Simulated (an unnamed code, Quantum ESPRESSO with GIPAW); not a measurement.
# CCl3: from the crystal structure to its NMR spectrum

Aim: the magnetic shielding tensor of every site in CCl3 and the field gradients at its nuclei.

Program: Quantum ESPRESSO with GIPAW 8.0dev (patched build). Level of theory: DFT, PBEsol, plane-wave PAW (pslibrary 1.0.0 recipes), scalar-relativistic, GIPAW; a patched development version of the program. Results are calculated unless marked as measured.

## 1. The starting structure

Symmetry: Fmm2, No. 42, orthorhombic system. The conventional cell has a = 10.807 Å, b = 11.299 Å, c = 8.243 Å, α = 90.00°, β = 90.00°, γ = 90.00°. Nearest to Cl lie 1 Cl at 2.03 Å. Cl has 1 C at 1.70 Å nearest. Nearest to C lie 1 C at 1.37 Å and 2 Cl at 1.70 Å. Farther neighbours and most contacts between anions are not listed.

The cell is a computed entry of the Materials Project; it need not be the form that is stable at ambient conditions.

This structure had its atoms relaxed beforehand (DFT, PBEsol, plane-wave PAW (pslibrary 1.0.0 recipes), Quantum ESPRESSO with GIPAW), starting from the database entry, since shieldings follow bond lengths closely.

## 2. The SCF step

GIPAW is a response on top of the ground state, so the wavefunctions come first. Their errors pass straight into the induced current, hence the tight threshold. No empty states are asked for: the response is solved without them. The mesh has a spacing of 0.23 Å⁻¹ at most, and the FFT grid is set by hand so that the symmetry maps it on itself, as gipaw.x requires. The PAW files were made with ld1.x from the pslibrary 1.0.0 recipes, with GIPAW reconstruction switched on.

Contents of scf.in:

```
&control
  calculation = 'scf'
  prefix = 'x'
  outdir = './tmp/'
  pseudo_dir = './'
/
&system
  ibrav = 0
  nat = 8
  ntyp = 2
  ecutwfc = 55
  ecutrho = 330
  nbnd = 25
  nr1 = 90
  nr2 = 90
  nr3 = 90
/
&electrons
  conv_thr = 1.0d-10
  mixing_beta = 0.7
  electron_maxstep = 100
/
ATOMIC_SPECIES
  Cl 35.450 Cl.pbesol-n-kjpaw_psl.1.0.0-gipaw.UPF
  C 12.011 C.pbesol-n-kjpaw_psl.1.0.0-gipaw.UPF
CELL_PARAMETERS angstrom
  0.00000000 5.64963300 4.12162700
  5.40374700 0.00000000 4.12162700
  5.40374700 5.64963300 0.00000000
ATOMIC_POSITIONS crystal
  Cl 0.38405917 0.38405917 0.61594083
  Cl 0.96819763 0.97831888 0.75339857
  Cl 0.69991508 0.24660143 0.02168112
  Cl 0.63041742 0.63041742 0.36958258
  Cl 0.97831888 0.96819763 0.30008492
  Cl 0.24660143 0.69991508 0.03180237
  C 0.90679627 0.02769412 0.97230588
  C 0.02769412 0.90679627 0.09320373
K_POINTS automatic
  5 5 5 0 0 0
```

On the command line:

```
$ mpirun -np 4 pw.x -nk 4 -in scf.in > scf.out
```

Log:

```text
using ibrav=0 with symmetry is DISCOURAGED, use correct ibrav instead

     bravais-lattice index     =            0
     lattice parameter (alat)  =      13.2154  a.u.
     unit-cell volume          =    1698.2848 (a.u.)^3
     number of atoms/cell      =            8
     number of atomic types    =            2
     number of electrons       =        50.00
     number of Kohn-Sham states=           25
     kinetic-energy cutoff     =      55.0000  Ry
     charge density cutoff     =     330.0000  Ry
     scf convergence threshold =      1.0E-10
     mixing beta               =       0.7000
     number of iterations used =            8  plain     mixing
     Exchange-correlation= SLA-PW-PSX-PSC
                           (   1   4  10   8   0   0   0)
[...]
Cl                7.00    35.45000     Cl( 1.00)
     C                 4.00    12.01100     C ( 1.00)

      4 Sym. Ops. (no inversion) found
[...]
number of k points=    27
[...]
Dense  grid:   171855 G-vectors     FFT dimensions: (  90,  90,  90)

     Smooth grid:    93651 G-vectors     FFT dimensions: (  64,  64,  72)

     Check: negative core charge=   -0.000003

     Initial potential from superposition of free atoms

     starting charge      49.9999, renormalised to      50.0000
     Starting wfcs are   32 randomized atomic wfcs

     Self-consistent Calculation

     iteration #  1     ecut=    55.00 Ry     beta= 0.70
     Davidson diagonalization with overlap
     ethr =  1.00E-02,  avg # of iterations =  2.0

     Threshold (ethr) on eigenvalues was too large:
     Diagonalizing with lowered threshold

     Davidson diagonalization with overlap
     ethr =  4.84E-04,  avg # of iterations =  2.9

     total energy              =    -503.66985688 Ry
     estimated scf accuracy    <       0.28538374 Ry

     iteration #  2     ecut=    55.00 Ry     beta= 0.70
     Davidson diagonalization with overlap
     ethr =  5.71E-04,  avg # of iterations =  5.8

     total energy              =    -503.69074701 Ry
     estimated scf accuracy    <       0.18576038 Ry

     iteration #  3     ecut=    55.00 Ry     beta= 0.70
[...]
total energy              =    -503.74120785 Ry
     estimated scf accuracy    <       0.01827330 Ry

[...]
total energy              =    -503.74411464 Ry
[...]
iteration # 15     ecut=    55.00 Ry     beta= 0.70
     Davidson diagonalization with overlap
     ethr =  4.24E-13,  avg # of iterations =  6.1

     total energy              =    -503.74411464 Ry
     estimated scf accuracy    <          1.1E-10 Ry

     iteration # 16     ecut=    55.00 Ry     beta= 0.70
     Davidson diagonalization with overlap
     ethr =  2.19E-13,  avg # of iterations =  3.0

     End of self-consistent calculation
     [one-electron energies left out]

!    total energy              =    -503.74411464 Ry
     total all-electron energy =     -5681.540627 Ry
     estimated scf accuracy    <          2.9E-11 Ry

     The total energy is the sum of the following terms:
     one-electron contribution =    -112.71940722 Ry
     hartree contribution      =      73.61211188 Ry
     xc contribution           =     -73.00058350 Ry
     ewald contribution        =    -115.02078961 Ry
     one-center paw contrib.   =    -276.61544619 Ry

     convergence has been achieved in  16 iterations
[...]
JOB DONE.
```

It converged in 16 cycles to an estimated accuracy of 3e-11 Ry, on 27 irreducible k-points.

## 3. Magnetic response

A uniform field breaks periodicity, so gipaw.x applies it as a wave of small q and takes the limit. It solves for the first-order states, builds the induced current and gets the field at each nucleus by Biot–Savart; the PAW spheres add what the smooth waves miss near the nuclei. pawproj makes the reconstruction use the PAW data sets' own projectors.

Contents of nmr.in:

```
&inputgipaw
  job = 'nmr'
  prefix = 'x'
  tmp_dir = './tmp/'
  restart_mode = 'from_scratch'
  verbosity = 'low'
  q_gipaw = 0.01
  spline_ps = .true.
  conv_threshold = 1.0d-11
  use_nmr_macroscopic_shape = .false.
  pawproj(1) = .true.
  pawproj(2) = .true.
/
```

On the command line:

```
$ mpirun -np 4 gipaw.x -in nmr.in > nmr.out
```

Log:

```text
[banner, memory and clock lines left out]
[a note of our patched build left out]

     Parallelizing q-star over 1 images

     IMPORTANT: XC functional enforced from input :
     Exchange-correlation= PBESOL
                           (   1   4  10   8   0   0   0)
     Any further DFT definition will be discarded
     Please, verify this is what you really want

     Check: negative core charge=   -0.000003
[...]
alpha_pv=     36.4623 eV

     spline_ps is .false., expect some extrapolation errors

     q-space interpolation up to    66.00 Rydberg

     GIPAW job: nmr
     NMR macroscopic correction: no
[...]
Computing the magnetic susceptibility     isolve=0    ethr=  0.1000E-10
     Starting from scratch
     k-point #    1 of    27      pool #  1
[...]
End of magnetic susceptibility calculation

     f-sum rule (1st term):
           -53.6915         -0.0000          0.0000
             0.0000        -53.6136         -0.0000
            -0.0000          0.0000        -53.6805

     f-sum rule (2nd term):
            -0.8915         -0.0000         -0.0000
             0.0000         -0.9695          0.0000
            -0.0000          0.0000         -0.9021

     f-sum rule (should be   -54.5829):
           -54.5830         -0.0000          0.0000
             0.0000        -54.5832         -0.0000
            -0.0000          0.0000        -54.5826

[... susceptibilities left out ...]
     Contributions to the NMR chemical shifts: -------------------------------

     Macroscopic shape contribution in ppm:                    0.00
             0.0000          0.0000          0.0000
             0.0000          0.0000          0.0000
             0.0000          0.0000          0.0000

     Core contribution in ppm:

     Atom  1  Cl  pos: (  0.772704  0.807864  0.452705)  core sigma:        1049.87
     Atom  2  Cl  pos: (  1.338105  1.390816  1.147215)  core sigma:        1049.87
     Atom  3  Cl  pos: (  0.207303  0.582952  0.557847)  core sigma:        1049.87
     Atom  4  Cl  pos: (  0.772704  0.807864  0.743096)  core sigma:        1049.87
     Atom  5  Cl  pos: (  0.980007  1.032777  1.147215)  core sigma:        1049.87
     Atom  6  Cl  pos: (  0.565401  0.224913  0.557847)  core sigma:        1049.87
     Atom  7  C   pos: (  0.772704  1.518060  0.550759)  core sigma:         199.99
     Atom  8  C   pos: (  0.772704  0.097669  0.550759)  core sigma:         199.99

     Bare contribution in ppm:

     Atom  1  Cl  pos: (  0.772704  0.807864  0.452705)  bare sigma:          39.35
[...]
Atom  2  Cl  pos: (  1.338105  1.390816  1.147215)  bare sigma:          39.28
[...]
Atom  3  Cl  pos: (  0.207303  0.582952  0.557847)  bare sigma:          39.28
[...]
Atom  4  Cl  pos: (  0.772704  0.807864  0.743096)  bare sigma:          31.48
[...]
Atom  5  Cl  pos: (  0.980007  1.032777  1.147215)  bare sigma:          39.28
[...]
Atom  6  Cl  pos: (  0.565401  0.224913  0.557847)  bare sigma:          39.28
[...]
Atom  7  C   pos: (  0.772704  1.518060  0.550759)  bare sigma:         -62.10
[...]
Atom  8  C   pos: (  0.772704  0.097669  0.550759)  bare sigma:         -62.10
[...]
Diamagnetic contribution in ppm:

     Atom  1  Cl  pos: (  0.772704  0.807864  0.452705)  dia sigma:          -8.33
[...]
Atom  2  Cl  pos: (  1.338105  1.390816  1.147215)  dia sigma:          -8.13
[...]
Atom  3  Cl  pos: (  0.207303  0.582952  0.557847)  dia sigma:          -8.13
[...]
Atom  4  Cl  pos: (  0.772704  0.807864  0.743096)  dia sigma:          -8.43
[...]
Atom  5  Cl  pos: (  0.980007  1.032777  1.147215)  dia sigma:          -8.13
[...]
Atom  6  Cl  pos: (  0.565401  0.224913  0.557847)  dia sigma:          -8.13
[...]
Atom  7  C   pos: (  0.772704  1.518060  0.550759)  dia sigma:           4.47
[...]
Atom  8  C   pos: (  0.772704  0.097669  0.550759)  dia sigma:           4.47
[...]
Paramagnetic contribution in ppm:

     Atom  1  Cl  pos: (  0.772704  0.807864  0.452705)  para sigma:        -762.33
[...]
Atom  2  Cl  pos: (  1.338105  1.390816  1.147215)  para sigma:        -734.94
[...]
Atom  3  Cl  pos: (  0.207303  0.582952  0.557847)  para sigma:        -734.94
[...]
Atom  4  Cl  pos: (  0.772704  0.807864  0.743096)  para sigma:        -822.49
[...]
Atom  5  Cl  pos: (  0.980007  1.032777  1.147215)  para sigma:        -734.94
[...]
Atom  6  Cl  pos: (  0.565401  0.224913  0.557847)  para sigma:        -734.94
[...]
Atom  7  C   pos: (  0.772704  1.518060  0.550759)  para sigma:         -88.86
[...]
Atom  8  C   pos: (  0.772704  0.097669  0.550759)  para sigma:         -88.86
[...]
Paramagnetic US occ-occ contribution in ppm:

     Atom  1  Cl  pos: (  0.772704  0.807864  0.452705)  para_oo sigma:          -1.16
[...]
Atom  2  Cl  pos: (  1.338105  1.390816  1.147215)  para_oo sigma:          -2.20
[...]
Atom  3  Cl  pos: (  0.207303  0.582952  0.557847)  para_oo sigma:          -2.20
[...]
Atom  4  Cl  pos: (  0.772704  0.807864  0.743096)  para_oo sigma:          -0.91
[...]
Atom  5  Cl  pos: (  0.980007  1.032777  1.147215)  para_oo sigma:          -2.20
[...]
Atom  6  Cl  pos: (  0.565401  0.224913  0.557847)  para_oo sigma:          -2.20
[...]
Atom  7  C   pos: (  0.772704  1.518060  0.550759)  para_oo sigma:          -0.74
[...]
Atom  8  C   pos: (  0.772704  0.097669  0.550759)  para_oo sigma:          -0.74
[...]
Paramagnetic US L_R Q_R contribution in ppm:

     Atom  1  Cl  pos: (  0.772704  0.807864  0.452705)  para_lq sigma:         182.09
[...]
Atom  2  Cl  pos: (  1.338105  1.390816  1.147215)  para_lq sigma:         168.20
[...]
Atom  3  Cl  pos: (  0.207303  0.582952  0.557847)  para_lq sigma:         168.20
[...]
Atom  4  Cl  pos: (  0.772704  0.807864  0.743096)  para_lq sigma:         186.54
[...]
Atom  5  Cl  pos: (  0.980007  1.032777  1.147215)  para_lq sigma:         168.20
[...]
Atom  6  Cl  pos: (  0.565401  0.224913  0.557847)  para_lq sigma:         168.20
[...]
Atom  7  C   pos: (  0.772704  1.518060  0.550759)  para_lq sigma:         -24.56
[...]
Atom  8  C   pos: (  0.772704  0.097669  0.550759)  para_lq sigma:         -24.56
[...]
Total NMR chemical shifts in ppm: ---------------------------------------
     (adopting the Simpson convention for anisotropy and asymmetry)-----------

     Atom  1  Cl  pos: (  0.772704  0.807864  0.452705)  Total sigma:         499.49
           165.8604          0.0000          0.0000
             0.0000        219.7349          0.0000
            -0.0000         -0.0000       1112.8799

     Cl      1    anisotropy:    920.08    eta:    0.0878
[...]
Atom  2  Cl  pos: (  1.338105  1.390816  1.147215)  Total sigma:         512.09
           684.1288        225.4033        -18.8014
           160.4327        412.2330        -15.5920
           -18.6288        -25.1556        439.9047

     Cl      2    anisotropy:    411.08    eta:    0.4641
[...]
Atom  3  Cl  pos: (  0.207303  0.582952  0.557847)  Total sigma:         512.09
[... its tensor is left out ...]
     Atom  4  Cl  pos: (  0.772704  0.807864  0.743096)  Total sigma:         436.07
           141.7021         -0.0000          0.0000
             0.0000         83.7697          0.0000
             0.0000         -0.0000       1082.7286

     Cl      4    anisotropy:    969.99    eta:    0.0896
[...]
Atom  5  Cl  pos: (  0.980007  1.032777  1.147215)  Total sigma:         512.09
[... its tensor is left out ...]
     Atom  6  Cl  pos: (  0.565401  0.224913  0.557847)  Total sigma:         512.09
[... its tensor is left out ...]
     Atom  7  C   pos: (  0.772704  1.518060  0.550759)  Total sigma:          28.20
           -39.3678          0.0000         -0.0000
             0.0000         66.9030         -4.9622
            -0.0000         -0.4474         57.0578

     C       7    anisotropy:   -101.35    eta:    0.1663
[...]
Atom  8  C   pos: (  0.772704  0.097669  0.550759)  Total sigma:          28.20
[... its tensor is left out ...]
```

The f-sum rule is met to 3.0e-4 of 54.6 (5.5e-4 %). Converged shieldings require that this miss be small, but a small miss does not prove them.

From the symmetric part of each tensor, with principal values σ11 ≤ σ22 ≤ σ33: σ_iso is their mean, the span is σ33 − σ11 and the skew 3(σ_iso − σ22)/span. (gipaw.x prints an anisotropy in another convention.)

```
 site  atom no.  atoms in cell  σ_iso (ppm)  span (ppm)   skew
Cl(1)         1              1        499.5       947.0   0.89
Cl(2)         2              4        512.1       474.7   0.46
Cl(3)         4              1        436.1       999.0   0.88
    C         7              2         28.2       107.0  -0.79
```

The macroscopic shape term is switched off. For a spherical sample the valence susceptibility of this run would add about 6 ppm to every site, a rough estimate, since the susceptibility converges slowly and lacks part of the PAW terms. Differences within the crystal don't depend on it, but shieldings of different compounds can't be compared to better than a few ppm without it.

In this run the largest span is that of Cl(3) (site symmetry mm2), with principal values 83.8, 141.7 and 1082.7 ppm. On Cl(1) the most shielded direction lies along its short bond to Cl: a field along the bond can't mix the bonding orbital with those across it, so the paramagnetic term is smallest there. On Cl(2) the most shielded direction lies 5° off its short bond to C.

How the isotropic values are made up (ppm). The core part is that of the free atom's core; bare is the current of the smooth valence states; the last two are what the PAW spheres add to the diamagnetic and the paramagnetic current:

```
 site    core   bare  reconstruction, dia  reconstruction, para
Cl(1)  1049.9   39.4                 -8.3                -581.4
Cl(2)  1049.9   39.3                 -8.1                -568.9
Cl(3)  1049.9   31.5                 -8.4                -636.9
    C   200.0  -62.1                  4.5                -114.2
```

## 4. Electric field gradients

35Cl has a quadrupole moment, which couples to the field gradient and broadens the lines. The gradient is a property of the ground-state density and needs no response; it is taken from a second code that counts the whole PAW charge. C_Q = eQV_zz/h, with Q = -0.08112 barn for 35Cl.

This step: DFT, PBEsol, plane-wave PAW, default files (PAW set soft_2), scalar-relativistic, field gradients (unnamed code), on the same atoms.

Contents of input.yaml:

```yaml
crystal:
  lattice:
    - [0.0, 5.649633, 4.121627]
    - [5.403747, 0.0, 4.121627]
    - [5.403747, 5.649633, 0.0]
  atoms:
    - { symbol: Cl, position: [0.3840591704, 0.3840591704, 0.6159408296] }
    - { symbol: Cl, position: [0.9681976326, 0.9783188753, 0.753398572] }
    - { symbol: Cl, position: [0.69991508, 0.246601428, 0.0216811247] }
    - { symbol: Cl, position: [0.6304174244, 0.6304174244, 0.3695825756] }
    - { symbol: Cl, position: [0.9783188753, 0.9681976326, 0.30008492] }
    - { symbol: Cl, position: [0.246601428, 0.69991508, 0.0318023674] }
    - { symbol: C, position: [0.9067962692, 0.0276941201, 0.9723058799] }
    - { symbol: C, position: [0.0276941201, 0.9067962692, 0.0932037308] }
kpoints:
  mp_grid: { grid: [5, 5, 5] }
scf:
  occupations: { method: fixed }
hamiltonian:
  xc: pbesol
  pseudopotentials: { kind: paw, frozen_core: stored }
output:
  forces: false
  stress: false
  efg: { quadrupole_moments_barn: { Cl: -0.08112 } }
```

On the command line:

```
$ dft run input.yaml --threads 4 --pin off --max-ram 8192MiB --backend cpu --events-out ev --progress --plain --runs-dir out
```

Log:

```text
[... set-up, SCF cycles and energies left out ...]
--- PAW observables at the nuclei: V_zz in 10²¹ V/m², potentials from the cell's mean, atoms counted from 1 ---
  atom   1  Cl V_zz =   +51.338139   η = 0.0047   by run symmetry: allowed   C_q = -100.6984 MHz
  atom   2  Cl V_zz =   +38.043539   η = 0.1339   by run symmetry: allowed   C_q = -74.6214 MHz
  atom   3  Cl V_zz =   +38.043539   η = 0.1339   by run symmetry: allowed   C_q = -74.6214 MHz
  atom   4  Cl V_zz =   +54.386475   η = 0.0131   by run symmetry: allowed   C_q = -106.6776 MHz
  atom   5  Cl V_zz =   +38.043539   η = 0.1339   by run symmetry: allowed   C_q = -74.6214 MHz
  atom   6  Cl V_zz =   +38.043539   η = 0.1339   by run symmetry: allowed   C_q = -74.6214 MHz
  atom   7  C  V_zz =    +2.777690   η = 0.4386   by run symmetry: allowed
  atom   8  C  V_zz =    +2.777690   η = 0.4386   by run symmetry: allowed
[the lines on potentials at the nuclei are left out]
```

Run time: 4.3 s. Hardware: 4 threads; peak memory 0.54 GiB.

The coupling of 35Cl on Cl(3) (spin 3/2, C_Q -106.68 MHz) is strong: ν_Q = 3C_Q/[2I(2I−1)] reaches 136 % of the Zeeman splitting at 9.4 T. Second-order theory fails there; such lines are recorded static at high field, or by NQR.

[end of part 1 of 2]

[Banner, clock, file and message-heading lines were taken out of the pw.x and gipaw.x logs.]

[Logs are printed without paths, hosts, clocks, repeated set-up lines and the standing remarks that a program may print on its own settings, such as how far it seeks lower states.]

[Hosts, paths, dates, database ids (printed as entryN), source tags and the programs' standing remarks are cut or masked in the printed files.]

[Where no reference line passes its bar on scatter, no shift is given, so a measured shift of this compound may stand uncompared.]
